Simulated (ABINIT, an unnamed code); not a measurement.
# Quasiparticle gap of CsSnBr3 (Pm-3m) in ABINIT, part 2 of 3

Wanted: ground state, empty states, screening and self-energy for CsSnBr3 (Pm-3m).

ABINIT 10.8.3; PBE and many-body steps on it, plane waves. Known limits of the many-body steps: not at the basis limit; screening runs away on this mesh; no spin-orbit coupling; coarse k mesh.

So far. Step 2 (Ground state): The gap is direct, at (0.500, 0.500, 0.500).

## (3) Bands along the symmetry lines

Level of this step: DFT, PBE, plane waves, norm-conserving pseudopotentials (ABINIT).

The cheap functional maps the bands first; the places of the edges decide which points the dearer methods must see.

Input file run.abi:

```
acell 3*1.0 Angstrom
rprim 
  5.784800000000 0.000000000000 0.000000000000
  0.000000000000 5.784800000000 0.000000000000
  0.000000000000 0.000000000000 5.784800000000
ntypat 3
znucl 55 50 35
natom 5
typat 1 2 3 3 3
xred 
  0.000000000000 0.000000000000 0.000000000000
  0.500000000000 0.500000000000 0.500000000000
  0.500000000000 0.000000000000 0.500000000000
  0.500000000000 0.500000000000 0.000000000000
  0.000000000000 0.500000000000 0.500000000000
pp_dirpath "pseudos"
pseudos "Cs.upf, Sn.upf, Br.upf"
ecut 38
iscf -2
irdden 1
kptopt 0
nkpt 50
kpt 
  0.00000000 0.00000000 0.00000000
  0.00000000 0.06250000 0.00000000
  0.00000000 0.12500000 0.00000000
  0.00000000 0.18750000 0.00000000
  0.00000000 0.25000000 0.00000000
  0.00000000 0.31250000 0.00000000
  0.00000000 0.37500000 0.00000000
  0.00000000 0.43750000 0.00000000
  0.00000000 0.50000000 0.00000000
  0.06250000 0.50000000 0.00000000
  0.12500000 0.50000000 0.00000000
  0.18750000 0.50000000 0.00000000
  0.25000000 0.50000000 0.00000000
  0.31250000 0.50000000 0.00000000
  0.37500000 0.50000000 0.00000000
  0.43750000 0.50000000 0.00000000
  0.50000000 0.50000000 0.00000000
  0.43750000 0.43750000 0.00000000
  0.37500000 0.37500000 0.00000000
  0.31250000 0.31250000 0.00000000
  0.25000000 0.25000000 0.00000000
  0.18750000 0.18750000 0.00000000
  0.12500000 0.12500000 0.00000000
  0.06250000 0.06250000 0.00000000
  0.00000000 0.00000000 0.00000000
  0.06250000 0.06250000 0.06250000
  0.12500000 0.12500000 0.12500000
  0.18750000 0.18750000 0.18750000
  0.25000000 0.25000000 0.25000000
  0.31250000 0.31250000 0.31250000
  0.37500000 0.37500000 0.37500000
  0.43750000 0.43750000 0.43750000
  0.50000000 0.50000000 0.50000000
  0.43750000 0.50000000 0.43750000
  0.37500000 0.50000000 0.37500000
  0.31250000 0.50000000 0.31250000
  0.25000000 0.50000000 0.25000000
  0.18750000 0.50000000 0.18750000
  0.12500000 0.50000000 0.12500000
  0.06250000 0.50000000 0.06250000
  0.00000000 0.50000000 0.00000000
  0.50000000 0.50000000 0.50000000
  0.50000000 0.50000000 0.43750000
  0.50000000 0.50000000 0.37500000
  0.50000000 0.50000000 0.31250000
  0.50000000 0.50000000 0.25000000
  0.50000000 0.50000000 0.18750000
  0.50000000 0.50000000 0.12500000
  0.50000000 0.50000000 0.06250000
  0.50000000 0.50000000 0.00000000
istwfk *1
nband 48
nbdbuf 2
tolwfr 1e-08
nstep 40
prtwf 0
prtvol 0
indata_prefix "in"
outdata_prefix "out"
tmpdata_prefix "tmp"
```

Command:

```bash
$ OMP_NUM_THREADS=1 mpirun -n 8 abinit run.abi > log
```

Numbers of over 12 decimals in the logs are rounded to 6 here.

The program printed:

```text
.Version 10.8.3 of ABINIT. v10.8.2 released Aug 2026.

 Symmetries : space group Pm -3 m (#221); Bravais cP (primitive cubic)
[... echo of the input left out ...]
== DATASET  1 ==================================================================
-   mpi_nproc: 8, omp_nthreads: 1 (-1 if OMP is not activated)

--- !DatasetInfo
iteration_state: {dtset: 1, }
dimensions: {natom: 5, nkpt: 50, mband: 48, nsppol: 1, nspinor: 1, nspden: 1, mpw: 14771, }
cutoff_energies: {ecut:  38.0, pawecutdg:  -1.0, }
electrons: {nelect:   8.20000000E+01, charge:   0.00000000E+00, occopt:   1.00000000E+00, tsmear:   1.00000000E-02, }

 Real(R)+Recip(G) space primitive vectors, cartesian coordinates (Bohr,Bohr^-1):
 R(1)= 10.9316877  0.0000000  0.0000000  G(1)=  0.0914772  0.0000000  0.0000000
 R(2)=  0.0000000 10.9316877  0.0000000  G(2)=  0.0000000  0.0914772  0.0000000
 R(3)=  0.0000000  0.0000000 10.9316877  G(3)=  0.0000000  0.0000000  0.0914772
 Unit cell volume ucvol=  1.3063563E+03 bohr^3
 Angles (23,13,12)=  9.00000000E+01  9.00000000E+01  9.00000000E+01 degrees

 getcut: wavevector=  0.0000  0.0000  0.0000  ngfft=  64  64  64
         ecut(hartree)=     38.000   => boxcut(ratio)=   2.10977

--- Pseudopotential description ------------------------------------------------
- Cs Generated using ONCVPSP code by D. R. Hamann
- 55.00000   9.00000  171031                  znucl, zion, pspdat
12 -101130 3 -1 2414                          pspcod,pspxc,lmax,lloc,mmax
     nproj     2     2     2     2
  pspatm : epsatm=   22.81663564
         --- l  ekb(1:nproj) -->
             0    6.176104    0.756334
             1    6.263084    0.786397
             2    3.737592    0.906929
[...]
pspatm: atomic psp has been read  and splines computed

- Sn Generated using ONCVPSP code by D. R. Hamann
- 50.00000  22.00000  171031                  znucl, zion, pspdat
12 -101130 2 -1 1628                          pspcod,pspxc,lmax,lloc,mmax
     nproj     2     2     2     0
  pspatm : epsatm=   27.31087254
         --- l  ekb(1:nproj) -->
[...]
pspatm: atomic psp has been read  and splines computed

- Br Generated using ONCVPSP code by D. R. Hamann
- 35.00000  17.00000  171031                  znucl, zion, pspdat
12 -101130 2 -1 1098                          pspcod,pspxc,lmax,lloc,mmax
     nproj     2     2     2     0
  pspatm : epsatm=   32.00824270
         --- l  ekb(1:nproj) -->
[...]
pspatm: atomic psp has been read  and splines computed

--------------------------------------------------------------------------------

================================================================================
 prteigrs : about to open file out_EIG
 Non-SCF case, kpt    1 (  0.00000  0.00000  0.00000), residuals and eigenvalues=
  8.67E-09  2.90E-09  4.17E-09  6.94E-09  7.44E-09  4.13E-09  6.08E-09  3.77E-09
[...]
Non-SCF case, kpt   49 (  0.50000  0.50000  0.06250), residuals and eigenvalues=
[...]
Non-SCF case, kpt   50 (  0.50000  0.50000  0.00000), residuals and eigenvalues=
[...]
-6.7367E-03 -5.9132E-03 -5.9132E-03  2.2802E-02  8.4663E-02  1.5585E-01
  1.5585E-01  2.6501E-01  2.7841E-01  2.9442E-01  3.0070E-01  3.1294E-01

--- !ResultsGS
iteration_state: {dtset: 1, }
comment   : Summary of ground state results
lattice_vectors:
- [ 10.9316877,   0.0000000,   0.0000000, ]
- [  0.0000000,  10.9316877,   0.0000000, ]
- [  0.0000000,   0.0000000,  10.9316877, ]
lattice_lengths: [  10.93169,   10.93169,   10.93169, ]
lattice_angles: [ 90.000,  90.000,  90.000, ] # degrees, (23, 13, 12)
lattice_volume:   1.3063563E+03
convergence: {deltae:  0.000E+00, res2:  0.000E+00, residm:  9.998E-09, diffor:  0.000E+00, }
etotal    :  -6.51292342E+02
entropy   :   0.00000000E+00
fermie    :   1.22544441E-01
cartesian_stress_tensor: null
pressure_GPa: null
xred      :
- [  0.0000E+00,   0.0000E+00,   0.0000E+00, Cs]
- [  5.0000E-01,   5.0000E-01,   5.0000E-01, Sn]
- [  5.0000E-01,   0.0000E+00,   5.0000E-01, Br]
- [  5.0000E-01,   5.0000E-01,   0.0000E+00, Br]
- [  0.0000E+00,   5.0000E-01,   5.0000E-01, Br]
cartesian_forces: null
force_length_stats: {min: null, max: null, mean: null, }

 Integrated electronic density in atomic spheres:
 ------------------------------------------------
 Atom  Sphere_radius  Integrated_density
[...]
================================================================================

 ----iterations are completed or convergence reached----

 Mean square residual over all n,k,spin=   60.681E-10; max=  99.984E-10
 reduced coordinates (array xred) for    5 atoms
[...]
0.500000000000      0.500000000000      0.000000000000
       0.000000000000      0.500000000000      0.500000000000

 cartesian coordinates (angstrom) at end:
    1      0.000000     0.000000     0.000000
    2      2.892400     2.892400     2.892400
    3      2.892400     0.000000     2.892400
    4      2.892400     2.892400     0.000000
    5      0.000000     2.892400     2.892400
 length scales=  1.889726125908  1.889726125908  1.889726125908 bohr
              =  1.000000000000  1.000000000000  1.000000000000 angstroms
 prteigrs : about to open file out_EIG
 Eigenvalues (hartree) for nkpt=  50  k points:
 kpt#   1, nband= 48, wtk=  1.00000, kpt=  0.0000  0.0000  0.0000 (reduced coord)
[...]
kpt#   2, nband= 48, wtk=  1.00000, kpt=  0.0000  0.0625  0.0000 (reduced coord)
[...]
kpt#   3, nband= 48, wtk=  1.00000, kpt=  0.0000  0.1250  0.0000 (reduced coord)
[...]
kpt#  49, nband= 48, wtk=  1.00000, kpt=  0.5000  0.5000  0.0625 (reduced coord)
[...]
kpt#  50, nband= 48, wtk=  1.00000, kpt=  0.5000  0.5000  0.0000 (reduced coord)
[...]
-0.07106   -0.03314   -0.00737   -0.00737   -0.00674   -0.00591   -0.00591    0.02280
   0.08466    0.15585    0.15585    0.26501    0.27841    0.29442    0.30070    0.31294

== END DATASET(S) ==============================================================
================================================================================

 -outvars: echo values of variables after computation  --------
            nband          48
             nkpt          50
          spgroup         221
 [... the other variables as echoed above ...]

 Calculation completed.
```

This step gave:

| Property | Result |
| --- | --- |
| gap | 0.3529 eV |
| k of the valence top | 0.5, 0.5, 0.5 |
| k of the conduction bottom | 0.5, 0.5, 0.5 |
| least direct gap | 0.3529 eV |

The gap is 0.353 eV, as in the run before at this level.

The electronic bands at the labelled points (eV, zero at the top of the highest filled band):

```tsv
point	band 38	band 39	band 40	band 41	band 42	band 43	band 44	band 45
Γ	-3.22	-3.08	-3.08	-3.08	2.09	3.08	3.08	3.73
halfway	-3.30	-3.15	-3.15	-2.95	2.69	3.17	3.48	3.55
X	-3.37	-3.21	-3.21	-2.11	1.39	3.55	4.16	4.18
halfway	-3.35	-3.26	-2.95	-1.82	1.15	2.75	4.02	4.02
M	-3.50	-3.50	-2.71	-1.03	0.91	0.91	3.88	4.24
halfway	-3.26	-3.22	-2.97	-2.73	2.80	2.90	3.30	3.83
Γ	-3.22	-3.08	-3.08	-3.08	2.09	3.08	3.08	3.73
halfway	-3.00	-3.00	-2.98	-2.58	2.53	2.53	2.80	3.59
R	-2.70	-2.70	-2.70	0.00	0.35	0.35	0.35	3.57
halfway	-3.07	-3.01	-2.89	-1.63	0.90	2.34	2.63	3.90
X	-3.37	-3.21	-3.21	-2.11	1.39	3.55	4.16	4.18
jump to R	-2.70	-2.70	-2.70	0.00	0.35	0.35	0.35	3.57
halfway	-3.00	-3.00	-2.71	-0.85	0.64	0.64	2.32	4.03
M	-3.50	-3.50	-2.71	-1.03	0.91	0.91	3.88	4.24
```

## (4) Empty states on the mesh, 2×2×2 mesh, 339 bands

The sums over transitions need many empty states on a uniform mesh; this step solves for them.

Input file run.abi:

```
acell 3*1.0 Angstrom
rprim 
  5.784800000000 0.000000000000 0.000000000000
  0.000000000000 5.784800000000 0.000000000000
  0.000000000000 0.000000000000 5.784800000000
ntypat 3
znucl 55 50 35
natom 5
typat 1 2 3 3 3
xred 
  0.000000000000 0.000000000000 0.000000000000
  0.500000000000 0.500000000000 0.500000000000
  0.500000000000 0.000000000000 0.500000000000
  0.500000000000 0.500000000000 0.000000000000
  0.000000000000 0.500000000000 0.500000000000
pp_dirpath "pseudos"
pseudos "Cs.upf, Sn.upf, Br.upf"
ecut 38
ngkpt 2 2 2
nshiftk 1
shiftk 0 0 0
kptopt 1
chksymbreak 0
iscf -2
irdden 1
istwfk *1
nband 339
nbdbuf 30
tolwfr 1e-09
nstep 60
prtvol 0
indata_prefix "in"
outdata_prefix "out"
tmpdata_prefix "tmp"
```

The program printed:

```text
.Version 10.8.3 of ABINIT. v10.8.2 released Aug 2026.

 Symmetries : space group Pm -3 m (#221); Bravais cP (primitive cubic)
[... echo of the input left out ...]
== DATASET  1 ==================================================================
-   mpi_nproc: 8, omp_nthreads: 1 (-1 if OMP is not activated)
-    --> not optimal distribution: autoparal keyword recommended in input file <--

--- !DatasetInfo
iteration_state: {dtset: 1, }
dimensions: {natom: 5, nkpt: 4, mband: 339, nsppol: 1, nspinor: 1, nspden: 1, mpw: 14771, }
cutoff_energies: {ecut:  38.0, pawecutdg:  -1.0, }
electrons: {nelect:   8.20000000E+01, charge:   0.00000000E+00, occopt:   1.00000000E+00, tsmear:   1.00000000E-02, }

 Real(R)+Recip(G) space primitive vectors, cartesian coordinates (Bohr,Bohr^-1):
 R(1)= 10.9316877  0.0000000  0.0000000  G(1)=  0.0914772  0.0000000  0.0000000
 R(2)=  0.0000000 10.9316877  0.0000000  G(2)=  0.0000000  0.0914772  0.0000000
 R(3)=  0.0000000  0.0000000 10.9316877  G(3)=  0.0000000  0.0000000  0.0914772
 Unit cell volume ucvol=  1.3063563E+03 bohr^3
 Angles (23,13,12)=  9.00000000E+01  9.00000000E+01  9.00000000E+01 degrees

 getcut: wavevector=  0.0000  0.0000  0.0000  ngfft=  64  64  64
         ecut(hartree)=     38.000   => boxcut(ratio)=   2.10977

--- Pseudopotential description ------------------------------------------------
- Cs Generated using ONCVPSP code by D. R. Hamann
- 55.00000   9.00000  171031                  znucl, zion, pspdat
12 -101130 3 -1 2414                          pspcod,pspxc,lmax,lloc,mmax
     nproj     2     2     2     2
  pspatm : epsatm=   22.81663564
         --- l  ekb(1:nproj) -->
             0    6.176104    0.756334
             1    6.263084    0.786397
             2    3.737592    0.906929
[...]
pspatm: atomic psp has been read  and splines computed

- Sn Generated using ONCVPSP code by D. R. Hamann
- 50.00000  22.00000  171031                  znucl, zion, pspdat
12 -101130 2 -1 1628                          pspcod,pspxc,lmax,lloc,mmax
     nproj     2     2     2     0
  pspatm : epsatm=   27.31087254
         --- l  ekb(1:nproj) -->
[...]
pspatm: atomic psp has been read  and splines computed

- Br Generated using ONCVPSP code by D. R. Hamann
- 35.00000  17.00000  171031                  znucl, zion, pspdat
12 -101130 2 -1 1098                          pspcod,pspxc,lmax,lloc,mmax
     nproj     2     2     2     0
  pspatm : epsatm=   32.00824270
         --- l  ekb(1:nproj) -->
[...]
pspatm: atomic psp has been read  and splines computed

--------------------------------------------------------------------------------

================================================================================
 prteigrs : about to open file out_EIG
 Non-SCF case, kpt    1 (  0.00000  0.00000  0.00000), residuals and eigenvalues=
  7.74E-10  2.45E-10  3.75E-10  8.74E-10  8.16E-10  1.40E-10  6.69E-10  2.34E-10
  1.92E-10  3.71E-10  1.49E-10  2.28E-10  5.05E-10  1.43E-10  2.37E-10  7.19E-10
  1.19E-10  7.86E-10  6.34E-11  4.67E-10  4.20E-10  2.99E-10  2.35E-10  4.76E-10
[...]
-4.6705E+00 -3.0451E+00 -3.0451E+00 -3.0451E+00 -2.1398E+00 -2.1398E+00
 -2.1398E+00 -2.1382E+00 -2.1382E+00 -2.1382E+00 -2.1382E+00 -2.1382E+00
 -2.1382E+00 -2.1338E+00 -2.1338E+00 -2.1338E+00 -2.1338E+00 -2.1338E+00
[...]
2.6661E+00  2.6667E+00  2.6667E+00  2.6669E+00  2.6822E+00  2.6823E+00
  2.6825E+00  2.6850E+00  2.6852E+00  2.6867E+00  2.6882E+00  2.6885E+00
[...]
prteigrs : prtvol=0 or 1, do not print more k-points.

--- !ResultsGS
iteration_state: {dtset: 1, }
comment   : Summary of ground state results
lattice_vectors:
- [ 10.9316877,   0.0000000,   0.0000000, ]
- [  0.0000000,  10.9316877,   0.0000000, ]
- [  0.0000000,   0.0000000,  10.9316877, ]
lattice_lengths: [  10.93169,   10.93169,   10.93169, ]
lattice_angles: [ 90.000,  90.000,  90.000, ] # degrees, (23, 13, 12)
lattice_volume:   1.3063563E+03
convergence: {deltae:  0.000E+00, res2:  0.000E+00, residm:  9.991E-10, diffor:  0.000E+00, }
etotal    :  -6.51292342E+02
entropy   :   0.00000000E+00
fermie    :   1.22544441E-01
cartesian_stress_tensor: null
pressure_GPa: null
xred      :
- [  0.0000E+00,   0.0000E+00,   0.0000E+00, Cs]
- [  5.0000E-01,   5.0000E-01,   5.0000E-01, Sn]
- [  5.0000E-01,   0.0000E+00,   5.0000E-01, Br]
- [  5.0000E-01,   5.0000E-01,   0.0000E+00, Br]
- [  0.0000E+00,   5.0000E-01,   5.0000E-01, Br]
cartesian_forces: null
force_length_stats: {min: null, max: null, mean: null, }

 Integrated electronic density in atomic spheres:
 ------------------------------------------------
 Atom  Sphere_radius  Integrated_density
[...]
================================================================================

 ----iterations are completed or convergence reached----

 Mean square residual over all n,k,spin=   50.022E-11; max=  99.909E-11
 reduced coordinates (array xred) for    5 atoms
[...]
0.000000000000      0.500000000000      0.500000000000

 cartesian coordinates (angstrom) at end:
    1      0.000000     0.000000     0.000000
    2      2.892400     2.892400     2.892400
    3      2.892400     0.000000     2.892400
    4      2.892400     2.892400     0.000000
    5      0.000000     2.892400     2.892400
 length scales=  1.889726125908  1.889726125908  1.889726125908 bohr
              =  1.000000000000  1.000000000000  1.000000000000 angstroms
 prteigrs : about to open file out_EIG
 Eigenvalues (hartree) for nkpt=   4  k points:
 kpt#   1, nband=339, wtk=  0.12500, kpt=  0.0000  0.0000  0.0000 (reduced coord)
[...]
2.63348    2.66175    2.66606    2.66608    2.66609    2.66668    2.66670    2.66691
   2.68219    2.68226    2.68249    2.68503    2.68518    2.68667    2.68818    2.68847
   2.69575    2.70107    2.70611
 prteigrs : prtvol=0 or 1, do not print more k-points.

== END DATASET(S) ==============================================================
================================================================================

 -outvars: echo values of variables after computation  --------
            nband         339
             nkpt           4
          spgroup         221
 [... the other variables as echoed above ...]

 Calculation completed.
```

This step gave:

| Property | Result |
| --- | --- |
| gap | 0.3529 eV |
| k of the valence top | 0.5, 0.5, 0.5 |
| k of the conduction bottom | 0.5, 0.5, 0.5 |
| least direct gap | 0.3529 eV |
| k points computed | 4 |
| lowest point of the top converged band, above the valence top | 62.8926 eV |

On this mesh the gap is 0.353 eV.

## (5) Screening, 2×2×2 mesh, 309 bands, screening to 119.7 eV

The RPA dielectric matrix is built and inverted for each q.

This step: RPA screening on PBE, plane waves, norm-conserving pseudopotentials.

run.abi, as its differences from that of step 4:

```diff
@@ -23,10 +23,11 @@
 chksymbreak 0
-iscf -2
-irdden 1
 istwfk *1
-nband 339
-nbdbuf 30
-tolwfr 1e-09
-nstep 60
-prtvol 0
+occopt 1
+irdwfk 1
+optdriver 3
+nband 309
+ecuteps 4.4
+inclvkb 2
+awtr 1
+symchi 1
 indata_prefix "in"
```

The program printed:

```text
.Version 10.8.3 of ABINIT. v10.8.2 released Aug 2026.

 Symmetries : space group Pm -3 m (#221); Bravais cP (primitive cubic)
[... echo of the input left out ...]
== DATASET  1 ==================================================================
-   mpi_nproc: 8, omp_nthreads: 1 (-1 if OMP is not activated)

--- !DatasetInfo
iteration_state: {dtset: 1, }
dimensions: {natom: 5, nkpt: 4, mband: 309, nsppol: 1, nspinor: 1, nspden: 1, mpw: 14771, }
cutoff_energies: {ecut:  38.0, pawecutdg:  -1.0, }
electrons: {nelect:   8.20000000E+01, charge:   0.00000000E+00, occopt:   1.00000000E+00, tsmear:   1.00000000E-02, }

 SCREENING: Calculation of the susceptibility and dielectric matrices

 Based on a program developped by R.W. Godby, V. Olevano, G. Onida, and L. Reining.
 Incorporated in ABINIT by V. Olevano, G.-M. Rignanese, and M. Torrent.
.Using double precision arithmetic ; gwpc =  8

[... cell and pseudopotentials left out ...]
--------------------------------------------------------------------------------

 ==== K-mesh for the wavefunctions ====
 Number of points in the irreducible wedge :     4
[... list of points left out ...]
 Together with 48 symmetry operations and time-reversal symmetry
 yields     8 points in the full Brillouin Zone.

 ==== Q-mesh for the screening function ====
 Number of points in the irreducible wedge :     4
[... list of points left out ...]
 Together with 48 symmetry operations and time-reversal symmetry
 yields     8 points in the full Brillouin Zone.

 setmesh: FFT mesh size selected  =    45x   45x   45
          total number of points  =        91125

 vcoul_init : cutoff-mode = AUXILIARY_FUNCTION
 q-points for optical limit:   1
     1)      0.000010    0.000020    0.000030

- screening: taking advantage of time-reversal symmetry
- Maximum band index for partially occupied states nbvw = 41
- Remaining bands to be divided among processors   nbcw = 268
- Number of bands treated by each node ~33

 Number of electrons calculated from density =   82.0000; Expected =   82.0000
 average of density, n =  0.062770
 r_s =    1.5609
 omega_plasma =   24.1675 [eV]

 calculating chi0 at frequencies [eV] :
  1    0.000000E+00    0.000000E+00
  2    0.000000E+00    2.416750E+01

--------------------------------------------------------------------------------
  q-point number  1        q = ( 0.000000, 0.000000, 0.000000) [r.l.u.]
--------------------------------------------------------------------------------
[... chi0 elements left out ...]
 For q-point:  0.000010 0.000020 0.000030
  dielectric constant = 298.4867
  dielectric constant without local fields = 396.3053

  Average fulfillment of the sum rule on Im[epsilon] for q-point    1 :     59.75  [%]
[... wings left out ...]
  q-point number  2        q = ( 0.500000, 0.000000, 0.000000) [r.l.u.]
--------------------------------------------------------------------------------
[... chi0 elements left out ...]
  Average fulfillment of the sum rule on Im[epsilon] for q-point    2 :     63.64  [%]

 [... 2 further q-points ...]
```

This step gave:

| Quantity | Value |
| --- | --- |
| ε∞ with local fields, on this mesh, along the program's q direction | 298.5 |
| the same without local fields | 396.3 |
| plasma frequency | 24.17 eV |
| plane waves in the screening matrix | 587 |

Local fields lower ε∞ by 25 %. The value itself is an artefact of the mesh, where one narrow direct gap carries too much weight.

(Part 2 of 3 ends here.)

[Paths, hosts, dates, memory and timing lines, banners, echoed tables and standing remarks are left out of the program output.]

[Logs are printed without paths, hosts, clocks, repeated set-up lines and the standing remarks that a program may print on its own settings, such as how far it seeks lower states.]

[Runs of the session that timed out or met a known fault of the program may be left out.]

[Hosts, paths, dates, database ids (printed as entryN), source tags and the programs' standing remarks are cut or masked in the printed files.]

[G0W0 gaps are taken among the corrected bands and points alone; a level outside them can change the order at an edge.]

[Where the unnamed code stands beside ABINIT at settings called matched, ABINIT's density can come from a denser mesh and the files from another edition; pairs whose starting gaps differed by over 0.03 eV were left out, so agreement reads better than it is.]
